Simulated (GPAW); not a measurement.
# LiF (Griceite): one start, several treatments of the self-energy

How much does the gap of LiF (Griceite) depend on the approximation to the self-energy?

Calculated with GPAW 26.7.0; PBE and many-body steps on it, plane waves.

Most raw output is cut from this account.

## Step 1: The structure

The structure is cubic, space group Fm-3m (No. 225). Conventional cell: a = 4.028 Å, b = 4.028 Å, c = 4.028 Å, α = 90.00°, β = 90.00°, γ = 90.00°. Nearest to Li lie 6 F at 2.01 Å. Nearest to F lie 6 Li at 2.01 Å. Farther neighbours and most contacts between anions are not listed.

Coordinates:

```
Li F
1.0
     0.00000    2.01400    2.01400
     2.01400    0.00000    2.01400
     2.01400    2.01400    0.00000
Li F
1 1
Direct
  0.00000 0.00000 0.00000
  0.50000 0.50000 0.50000
```

The cell and positions come from the Crystallography Open Database and are kept as given unless a step says otherwise.

## Step 2: Empty states on the mesh, 6×6×6 mesh, 61 bands

This step: GPAW 26.7.0; DFT, PBE, plane waves, PAW.

The sums over transitions need many empty states on a uniform mesh; this step solves for them.

File run.py:

```python
import json
import numpy as np
from gpaw.mpi import world
from gpaw import GPAW

calc = GPAW('gs.gpw').fixed_density(kpts={'size': (6, 6, 6), 'gamma': True},
    parallel={'domain': 1, 'band': 1},
    txt='nscf.txt')
calc.diagonalize_full_hamiltonian(nbands=61)
calc.write('full.gpw', mode='all')
res = {}
kpts = calc.get_ibz_k_points()
res['kpts'] = kpts
res['eigenvalues'] = [calc.get_eigenvalues(kpt=k) for k in range(len(kpts))]
res['n_electrons'] = calc.get_number_of_electrons()

if world.rank == 0:
    with open('result.json', 'w') as f:
        json.dump(res, f, default=lambda x: x.tolist())
```

Started as:

```bash
mpirun -n 4 gpaw python run.py
```

Wall time 5.1 s (4 MPI ranks of Arm Neoverse V1, shared host); peak memory 0.67 GiB; 20 s of CPU time.

This step gave:

```yaml
gap: 9.070 eV
k_of_the_valence_top: 0, 0, 0
k_of_the_conduction_bottom: 0, 0, 0
least_direct_gap: 9.070 eV
k_points_computed: 16
lowest_point_of_the_top_converged_band_above_the_valence_top: 121.4282 eV
```

On this mesh the gap is 9.070 eV.

## Step 3: G0W0, Godby-Needs plasmon pole

Now the one-shot GW correction: screening in the RPA, then the self-energy of the levels asked for.

This step: G0W0 with a vertex from the rALDA kernel on PBE, plane waves, PAW.

File run.py:

```python
import json
import numpy as np
from gpaw.mpi import world
from gpaw.response.g0w0 import G0W0

gw = G0W0('full.gpw',
    filename='gw',
    kpts=[0],
    bands=(2, 6),
    ecut=125,
    nbands=51,
    integrate_gamma='WS',
    ppa=True,
    xc='rALDA',
    fxc_mode=None,
    fxc_modes=['GWP', 'GWS', 'GWG'],
    do_GW_too=True)
gw.calculate()
res = {mode: {k: v for k, v in r.items() if k != 'sigma_eskwn'}
       for mode, r in gw.all_results.items()}

if world.rank == 0:
    with open('result.json', 'w') as f:
        json.dump(res, f, default=lambda x: x.tolist())
```

Started as:

```bash
mpirun -n 4 gpaw python run.py
```

Wall time 38 s (4 MPI ranks); peak memory 1.1 GiB.

Numbers from this step:

```yaml
gap_with_the_vertex_in_the_polarisability: 12.77 eV
gap_with_the_vertex_in_the_self_energy: 13.74 eV
gap_with_the_vertex_in_both: 13.32 eV
g0w0_gap_on_the_points_computed: 13.21 eV
least_direct_g0w0_gap_on_the_computed_points: 13.21 eV
z_at_the_valence_top: 0.8236
z_at_the_conduction_bottom: 0.8923
starting_gap_on_the_mesh: 9.070 eV
k_of_the_valence_top: 0, 0, 0
k_of_the_conduction_bottom: 0, 0, 0
```

The gap on the mesh goes from 9.07 eV to 13.21 eV, a correction of +4.14 eV.

## Step 4: G0W0 with rALDA vertex

run.py: that of step 3 with these lines changed.

```diff
@@ -9,4 +9,4 @@
     bands=(2, 6),
-    ecut=125,
-    nbands=51,
+    ecut=75,
+    nbands=24,
     integrate_gamma='WS',
@@ -14,5 +14,3 @@
     xc='rALDA',
-    fxc_mode=None,
-    fxc_modes=['GWP', 'GWS', 'GWG'],
-    do_GW_too=True)
+    fxc_mode='GWG')
 gw.calculate()
```

Started as:

```bash
mpirun -n 4 gpaw python run.py
```

The job ended after 15 s (4 MPI ranks; peak memory 0.81 GiB).

This step gave:

```
quasiparticle gap on the points computed              : 13.41 eV
least direct quasiparticle gap on the computed points : 13.41 eV
Z at the valence top                                  : 0.8290
Z at the conduction bottom                            : 0.9020
starting gap on the mesh                              : 9.070 eV
k of the valence top                                  : 0, 0, 0
k of the conduction bottom                            : 0, 0, 0
```

Against G0W0 in GPAW (6×6×6 mesh, 51 bands, screening to 125 eV, Godby-Needs plasmon pole), the gap moves by +0.197 eV.

## Step 5: The runs together

Times are wall times on 4 MPI ranks of Arm Neoverse V1, shared host, good to a factor of about two.

```tsv
run	mesh	bands	screening cutoff (eV)	DFT gap (eV)	gap on the mesh (eV)	direct (eV)	time
G0W0, Godby-Needs plasmon pole	6×6×6	51	125	9.070	13.213	13.213	38 s
G0W0 with rALDA vertex	6×6×6	24	75	9.070	13.410	13.410	15 s
```

## Step 6: Outcome

```
G0W0, Godby-Needs plasmon pole : 13.213 eV
G0W0 with rALDA vertex         : 13.410 eV
known limits                   : not at the basis limit
```

G0W0 with rALDA vertex: +0.197 eV against G0W0, Godby-Needs plasmon pole, at other bands or cutoff, so not like for like. With the rALDA kernel as a vertex the gap is 12.77 eV (in the polarisability), 13.74 eV (in the self-energy) and 13.32 eV (in both), against 13.21 eV without. Bands and cutoff are finite, so the gap is not at the basis limit. The miss can reach some tenths of an eV and take either sign; the mesh is an error of its own. These stock PAW sets were not made for GW. In the G0W0 runs levels were corrected at 1 k point alone, so a gap called «on the mesh» is the least over those, and an edge elsewhere would be missed.

[Paths, hosts, dates, memory and timing lines, banners, echoed tables and standing remarks are left out of the program output.]

[Logs are printed without paths, hosts, clocks, repeated set-up lines and the standing remarks that a program may print on its own settings, such as how far it seeks lower states.]

[Runs of the session that timed out or met a known fault of the program may be left out.]

[Hosts, paths, dates, database ids (printed as entryN), source tags and the programs' standing remarks are cut or masked in the printed files.]
